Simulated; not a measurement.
# Collinear magnetic orders of GdSi2Os2

Wanted: the moments of GdSi2Os2 and the energy of each order that was tried.

Method: PBEsol with U = 6 eV on Gd f; plane-wave spin-polarised DFT, collinear, default PAW files, self-consistent single point.

### 1. Starting point

Symmetry: I4/mmm, No. 139, tetragonal system. The conventional cell has a = 4.182 Å, b = 4.182 Å, c = 9.660 Å, α = 90.00°, β = 90.00°, γ = 90.00°. Gd has 8 Os at 3.19 Å and 10 Si at 3.22 to 3.56 Å nearest. Nearest to Si lie 4 Os at 2.39 Å and 1 Si at 2.53 Å and 5 Gd at 3.22 to 3.56 Å. Nearest to Os lie 4 Si at 2.39 Å and 4 Os at 2.96 Å and 4 Gd at 3.19 Å. Farther neighbours are not listed.

### 2. Run 1 (ferro +)

A self-consistent run from these starting moments shows which magnetic state they lead to.

All moments start parallel, the simplest order.

The input, input.yaml:

```yaml
crystal:
  lattice:
    - [-2.0908691846, 2.0908691846, 4.8300593166]
    - [2.0908691846, -2.0908691846, 4.8300593166]
    - [2.0908691846, 2.0908691846, -4.8300593166]
  atoms:
    - { symbol: Gd, position: [0.0, 0.0, 0.0], spin: 7.0 }
    - { symbol: Si, position: [0.63106548, 0.63106548, 0.0] }
    - { symbol: Si, position: [0.36893452, 0.36893452, 0.0] }
    - { symbol: Os, position: [0.75, 0.25, 0.5] }
    - { symbol: Os, position: [0.25, 0.75, 0.5] }
magnetization:
  spin_polarized: true
kpoints:
  mp_grid: { grid: [14, 14, 14] }
hamiltonian:
  xc: pbesol
  hubbard:
    sites: [{ species: Gd, l: f, u_eff: 6.0 }]
    projectors: ortho-atomic
scf:
  occupations: { method: fermi_dirac, width: 0.1 }
  lower_state_search: "off"
checkpoint:
  write: ground.run
  compress: false
  write_wavefunctions: false
  write_every: 100000
```

Started as:

```console
$ dft run input.yaml --threads 4 --pin off --max-ram 8192MiB --backend cpu --events-out ev --progress --plain --runs-dir out
```

Numbers of over 12 decimals in the logs are rounded to 6 here.

Log:

```text
Engine: dft, aarch64-unknown-linux-gnu
Pseudopotentials: kind: paw
Pseudopotential: Gd, paw, valence charge 18, recommended cutoff 420 eV (normal), Gd.paw
Pseudopotential: Si, paw, valence charge 4, recommended cutoff 420 eV (normal), Si.paw
Pseudopotential: Os, paw, valence charge 16, recommended cutoff 420 eV (normal), Os.paw
Functional definition: PBEsol
  exchange = pbesol_x
  correlation = pbesol_c
Crystal: 5 atoms, lattice volume = 84.463 Å³
Basis set: ecut = 420 eV, 1653 PW (Γ)
Bands: 39, of which v1, the nominal top of the filled ones, is band 29 counted from 1 (28 counted from 0)
Symmetry: 16 space group operations
Space group: I4/mmm (ITA 139), of the structure as read, at distance tolerance 4.4e-5 Å
Magnetic group: BNS 139.531 (UNI 1191), of the structure as read, at distance tolerance 4.4e-5 Å
k-points: 244 of 2744
Non-local potential: Gd, projectors of the file, l = 0: 3, l = 1: 2, l = 2: 2, l = 3: 3
Non-local potential: Si, projectors of the file, l = 0: 2, l = 1: 2, l = 2: 2
Non-local potential: Os, projectors of the file, l = 0: 3, l = 1: 2, l = 2: 2, l = 3: 1
PAW form: soft (Blöchl's): semilocal exchange-correlation on the pseudo side does not see the compensation charge
PAW frozen core: Gd, regenerated for the run's functional, and the local potential with it (the file was generated under x = pbe(κ = 0.804, μ = 0.219515), c = pbe(β = 0.066725))
PAW frozen core: Si, regenerated for the run's functional, and the local potential with it (the file was generated under x = pbe(κ = 0.804, μ = 0.219515), c = pbe(β = 0.066725))
PAW frozen core: Os, regenerated for the run's functional, and the local potential with it (the file was generated under x = pbe(κ = 0.804, μ = 0.219515), c = pbe(β = 0.066725))
PAW one-centre angular grid: Gd, 590 points (default); XC on 64 Gauss nodes
PAW one-centre angular grid: Si, 110 points (default); XC on 64 Gauss nodes
PAW one-centre angular grid: Os, 590 points (default); XC on 64 Gauss nodes
Initial density: superposition of atomic densities (chi_scale 0.1, normalization cell, long waves kept (reshape's long-wave potential 0.00 eV rms))
Starting moments: Σ|m| = 7 μB on 1 of 5 sites
Initial wavefunctions: pseudopotential atomic-orbital guess
Functional: x = pbesol(κ = 0.804, μ = 0.123457), c = pbesol(β = 0.046)
SCF iter   1: F=—  HF=-32974.354424 eV  |F-HF|=—  |Δ(HF+E_count)|=         —  Δρ=1.85e-1 (↑1.56e-1 ↓1.85e-1)  dr2=3.51e0  dr2_m=2.17e1  M=7.453 μB ∫|m|=7.661 μB  β_m=1.00  ethr=3.10e-3  ⟨swp⟩=6.0  Hψ=73422  notcnv=0
preconditioner: auto → Kerker (q_TF=auto, 2.563 Å⁻¹)  [metal: Δε(μ)=0.002 eV  Ē_g=9.676 eV  σ=0.100 eV  W_gap=0.00  n_scr=30 (ndim 8)  ℏωp=25.6 eV  f_vac=0.000  D(μ)=2.76/eV (n_scr^D=14)]
spin=Collinear: Kerker preconditioning applied to the charge; magnetization (m = ρ↑ − ρ↓) channel mixes plain (no charge-response kernel on spin).
SCF iter   2: F=—  HF=-32970.051846 eV  |F-HF|=—  |Δ(HF+E_count)|=    4.30e0  Δρ=2.82e-2 (↑1.86e-2 ↓2.82e-2)  dr2=1.04e0  dr2_m=1.11e-1  M=7.254 μB ∫|m|=7.462 μB  β_m=0.30  ethr=3.10e-3  ⟨swp⟩=2.3  Hψ=39721  notcnv=0  defer=161
SCF iter   3: F=—  HF=-32973.570225 eV  |F-HF|=—  |Δ(HF+E_count)|=    3.52e0  Δρ=1.37e-2 (↑1.04e-2 ↓1.37e-2)  dr2=2.68e-1  dr2_m=6.34e-2  M=7.244 μB ∫|m|=7.416 μB  β_m=0.30  ethr=1.79e-3  ⟨swp⟩=2.0  Hψ=33269  notcnv=0  defer=161
SCF iter   4: F=—  HF=-32975.123820 eV  |F-HF|=—  |Δ(HF+E_count)|=    1.55e0  Δρ=7.73e-3 (↑5.49e-3 ↓7.73e-3)  dr2=2.72e-2  dr2_m=2.88e-2  M=7.225 μB ∫|m|=7.395 μB  β_m=0.30  ethr=4.63e-4  ⟨swp⟩=2.6  Hψ=40602  notcnv=0  defer=142
SCF iter   5: F=—  HF=-32975.832557 eV  |F-HF|=—  |Δ(HF+E_count)|=   7.09e-1  Δρ=5.50e-3 (↑5.50e-3 ↓4.37e-3)  dr2=4.02e-3  dr2_m=1.74e-2  M=7.214 μB ∫|m|=7.376 μB  β_m=0.30  ethr=4.69e-5  ⟨swp⟩=2.0  Hψ=33819  notcnv=0  defer=158
SCF iter   6: F=—  HF=-32976.176282 eV  |F-HF|=—  |Δ(HF+E_count)|=   3.44e-1  Δρ=4.03e-3 (↑4.03e-3 ↓2.62e-3)  dr2=1.86e-3  dr2_m=8.27e-3  M=7.204 μB ∫|m|=7.360 μB  β_m=0.30  ethr=6.92e-6  ⟨swp⟩=2.0  Hψ=32966  notcnv=0  defer=157
Mixer restart at iter 6: flushing history
spin-set hold released at iteration 6 (site moments contracting): the magnetisation degrees of freedom join the quasi-Newton model from the next iteration; the mixer history was flushed
SCF iter   7: F=—  HF=-32976.345272 eV  |F-HF|=—  |Δ(HF+E_count)|=   1.69e-1  Δρ=2.70e-3 (↑2.70e-3 ↓1.65e-3)  dr2=1.22e-3  dr2_m=3.47e-3  M=7.197 μB ∫|m|=7.347 μB  β_m=0.64  ethr=3.21e-6  ⟨swp⟩=2.0  Hψ=32977  notcnv=0  defer=157
SCF iter   8: F=—  HF=-32976.512324 eV  |F-HF|=—  |Δ(HF+E_count)|=   1.67e-1  Δρ=5.24e-4 (↑5.24e-4 ↓4.18e-4)  dr2=1.24e-4  dr2_m=1.60e-4  M=7.176 μB ∫|m|=7.312 μB  β_m=0.82  ethr=2.10e-6  ⟨swp⟩=3.0  Hψ=35540  notcnv=0  defer=157
SCF iter   9: F=—  HF=-32976.512420 eV  |F-HF|=—  |Δ(HF+E_count)|=   9.57e-5  Δρ=1.26e-4 (↑1.14e-4 ↓1.26e-4)  dr2=2.34e-5  dr2_m=8.10e-6  M=7.174 μB ∫|m|=7.308 μB  β_m=0.91  ethr=2.13e-7  ⟨swp⟩=2.0  Hψ=29823  notcnv=0  defer=157
SCF iter  10: F=—  HF=-32976.512443 eV  |F-HF|=—  |Δ(HF+E_count)|=   2.25e-5  Δρ=1.15e-4 (↑1.15e-4 ↓2.64e-5)  dr2=1.98e-5  dr2_m=2.29e-6  M=7.173 μB ∫|m|=7.305 μB  β_m=0.71  ethr=4.03e-8  ⟨swp⟩=2.0  Hψ=30782  notcnv=0  defer=175
SCF iter  11: F=—  HF=-32976.512429 eV  |F-HF|=—  |Δ(HF+E_count)|=   1.33e-5  Δρ=1.94e-5 (↑1.90e-5 ↓1.94e-5)  dr2=1.94e-6  dr2_m=5.36e-8  M=7.172 μB ∫|m|=7.305 μB  β_m=0.85  ethr=3.41e-8  ⟨swp⟩=2.0  Hψ=27805  notcnv=0  defer=175
SCF iter  12: F=—  HF=-32976.512429 eV  |F-HF|=—  |Δ(HF+E_count)|=   2.44e-7  Δρ=6.25e-6 (↑6.25e-6 ↓5.40e-6)  dr2=2.78e-7  dr2_m=7.20e-10  M=7.172 μB ∫|m|=7.304 μB  β_m=0.86  ethr=3.35e-9  ⟨swp⟩=2.0  Hψ=30554  notcnv=0  defer=175
SCF iter  13: F=-32976.512429 eV  HF=-32976.512429 eV  |F-HF|=1.36e-8  |Δ(HF+E_count)|=   3.62e-8  Δρ=2.19e-6 (↑1.66e-6 ↓2.19e-6)  dr2=1.56e-8  dr2_m=3.31e-10  M=7.172 μB ∫|m|=7.304 μB  ethr=1.72e-10  ⟨swp⟩=3.0  Hψ=37740  notcnv=0
SCF 1 converged in 13 iterations: F = -32976.512429 eV  dr2 = 1.56e-8
  greatest PAW one-centre occupation: 1.000 electrons in one spin orbital (limit 2), on the Os atom at site 4 (counted from 0), in its partial waves of l = 0
SCF converged after 13 iterations
Magnetization: 7.1721 μB (32.5860 up, 25.4140 down)
Absolute magnetization: 7.3046 μB (∫|ρ↑−ρ↓|, with the PAW one-centre terms)
Spin contamination: 0.0899 ħ² per cell (⟨S²⟩ above its minimum at these occupations)
Per-site moments (μB) at R_I (Å): [(7.091808, 1.317684), (-0.00568382, 0.984118), (-0.00568382, 0.984118), (-0.019576, 0.984118), (-0.019576, 0.984118)]
Free energy (F): -32976.512429 eV
Harris-Foulkes:  -32976.512429 eV  (|F-HF|=1.36e-8)
Internal energy: -32976.425852 eV  (E = F + TS)
E sigma→0 (E₀):  -32976.469141 eV
Entropy (-TS):   -0.086577 eV (-17.315 meV/atom)
Fermi energy:    16.367855 eV
--- Per-component energies (eV) ---
  E_band       = -298.189123
  E_kinetic    = 1623.182903
  E_local      = -4701.911694  (includes V_loc(G=0)·N_el)
  E_nonlocal   = 341.206684
  E_hartree    = 1957.663138
  E_xc         = -877.229086
  E_vxc        = -921.031134  (∫ρ·V_xc dr)
  E_hubbard    = 0.116828  (on-site DFT+U / exact-exchange correction)
  E_vhub       = -20.840810  (the Hubbard potential's part of the band-sum identity)
  E_paw        = -25103.686413  (= ΣΔE_a)
  E_vpaw       = -534.121868  (= ΣTr[D̂ρ^β])
  E_aug_tail   = -0.000149  (compensation charges beyond the density's cutoff)
  E_ewald      = -6216.988222
  E_core_change = 1.220158  (= ΣΔE_core)
  E_smearing   = -0.086577  (= −TS)
  E_closure    = 0.000000  (closes the sum)
  Σ components = -32976.512429   (vs F -32976.512429, Δ=0.00e0)
Occupation matrices written to <dir>
```

It took 37 s on 4 threads of Arm Neoverse V1, shared host; peak memory 1.5 GiB; 2.4 min of CPU time.

Reading the cycles: dr2 is the Hartree energy of the density residual (eV), the measure of convergence; HF is the Harris–Foulkes estimate of the energy, which meets the free energy F at convergence.

Site moment by atom:

```
atom  site moment (μB)
 Gd1              7.09
 Si2             -0.01
 Si3             -0.01
 Os4             -0.02
 Os5             -0.02
```

The run ends ferromagnetic, with moments up to 7.09 μB.

### 3. Order 2, typed as antiferro q=(0,0,1/2) +−

Wavevectors q are in fractions of the reciprocal vectors of the first cell as typed.

Opposed moments come next; the k mesh has the same density, so that energies compare.

The cell is doubled to 10 atoms to hold this order.

input.yaml, the sections that differ from step 2:

```yaml
crystal:
  lattice:
    - [-2.0908691846, 2.0908691846, 4.8300593166]
    - [2.0908691846, -2.0908691846, 4.8300593166]
    - [4.1817383692, 4.1817383692, -9.6601186332]
  atoms:
    - { symbol: Gd, position: [0.0, 0.0, 0.0], spin: 7.0 }
    - { symbol: Gd, position: [0.0, 0.0, 0.5], spin: -7.0 }
    - { symbol: Si, position: [0.63106548, 0.63106548, 0.0] }
    - { symbol: Si, position: [0.63106548, 0.63106548, 0.5] }
    - { symbol: Si, position: [0.36893452, 0.36893452, 0.0] }
    - { symbol: Si, position: [0.36893452, 0.36893452, 0.5] }
    - { symbol: Os, position: [0.75, 0.25, 0.25] }
    - { symbol: Os, position: [0.75, 0.25, 0.75] }
    - { symbol: Os, position: [0.25, 0.75, 0.25] }
    - { symbol: Os, position: [0.25, 0.75, 0.75] }
kpoints:
  mp_grid: { grid: [14, 14, 7] }
output:
  write_density: true
  write_potential: true
  elf: true
  volumetric_format: npy
# magnetization, hamiltonian, scf, checkpoint: as in step 2
```

Log:

```text
[...]
Crystal: 10 atoms, lattice volume = 168.926 Å³
Basis set: ecut = 420 eV, 3295 PW (Γ)
Bands: 78, of which v1, the nominal top of the filled ones, is band 58 counted from 1 (57 counted from 0)
Symmetry: 8 space group operations
[...]
k-points: 228 of 1372
[...]
Starting moments: Σ|m| = 14 μB on 2 of 10 sites
Starting magnetic order: antiferromagnet; a translation exchanges its spin sublattices: spin-degenerate at every k-point
[...]
SCF iter   1: F=—  HF=-65948.770977 eV  |F-HF|=—  |Δ(HF+E_count)|=         —  Δρ=1.71e-1 (↑1.71e-1 ↓1.71e-1)  dr2=7.24e0  dr2_m=4.35e1  M=0.000 μB ∫|m|=15.133 μB  β_m=1.00  ethr=3.10e-3  ⟨swp⟩=6.2  Hψ=69402  notcnv=0  defer=46
[...]
SCF iter  13: F=-65953.017805 eV  HF=-65953.017805 eV  |F-HF|=2.90e-8  |Δ(HF+E_count)|=   9.08e-8  Δρ=1.97e-6 (↑1.97e-6 ↓1.97e-6)  dr2=3.27e-8  dr2_m=8.58e-10  M=0.000 μB ∫|m|=14.469 μB  ethr=8.62e-11  ⟨swp⟩=10.5  Hψ=67760  notcnv=0
SCF 1 converged in 13 iterations: F = -65953.017805 eV  dr2 = 3.27e-8
[...]
SCF converged after 13 iterations
Magnetization: 0.0000 μB (58.0000 up, 58.0000 down)
Absolute magnetization: 14.4725 μB (∫|ρ↑−ρ↓|, with the PAW one-centre terms)
[...]
Per-site moments (μB) at R_I (Å): [(7.078276, 1.317684), (-7.078276, 1.317684), (-0.000818799, 0.984118), (0.000818799, 0.984118), (-0.000818799, 0.984118), (0.000818799, 0.984118), (1.1273446045138201e-17, 0.984118), (-2.0664133724899146e-16, 0.984118), (3.613084549217732e-17, 0.984118), (-2.534767071958828e-16, 0.984118)]
Free energy (F): -65953.017805 eV
[...]
Internal energy: -65952.841591 eV  (E = F + TS)
E sigma→0 (E₀):  -65952.929698 eV
Entropy (-TS):   -0.176214 eV (-17.621 meV/atom)
Fermi energy:    16.359611 eV
[...]
--- Band table (eV; the first three rows and the last of 456) ---
  k-point 0 ↑: bands = [... 54 lower, 15.6900, 15.8107, 15.8801, 15.9352, 15.9884, 16.0188, 16.6594, 18.5702, ... 16 higher]
  k-point 1 ↑: bands = [... 54 lower, 15.6459, 15.8800, 15.9122, 15.9474, 15.9721, 16.0975, 16.5350, 18.5765, ... 16 higher]
  k-point 2 ↑: bands = [... 54 lower, 15.6235, 15.7553, 15.8017, 15.8282, 15.8721, 16.2105, 16.3503, 18.0078, ... 16 higher]
  k-point 227 ↓: bands = [... 54 lower, 15.4537, 15.7442, 15.7755, 17.1014, 17.8591, 18.2156, 18.7434, 18.7602, ... 16 higher]
Occupation matrices written to <dir>
```

Elapsed: 91 s, on 4 threads; peak memory 4.2 GiB.

Site moment by atom:

```
atom  site moment (μB)
 Gd1              7.08
 Gd2             -7.08
 Si3              0.00
 Si4              0.00
 Si5              0.00
 Si6              0.00
 Os7              0.00
 Os8              0.00
 Os9              0.00
Os10              0.00
```

The run ends antiferromagnetic, with moments up to 7.08 μB, 0.705 meV an atom above the first run in free energy.

(Continued in part 2 of 2.)

[Logs and program files are shortened in this print: banners, set-up blocks, solver, clock and traceback lines can be left out without a mark of their own.]

[Logs are printed without paths, hosts, clocks, repeated set-up lines and the standing remarks that a program may print on its own settings, such as how far it seeks lower states.]

[Hosts, paths, dates, database ids (printed as entryN), source tags and the programs' standing remarks are cut or masked in the printed files.]

[Where a cell is said to come from a database of computed structures, the database is the Materials Project.]
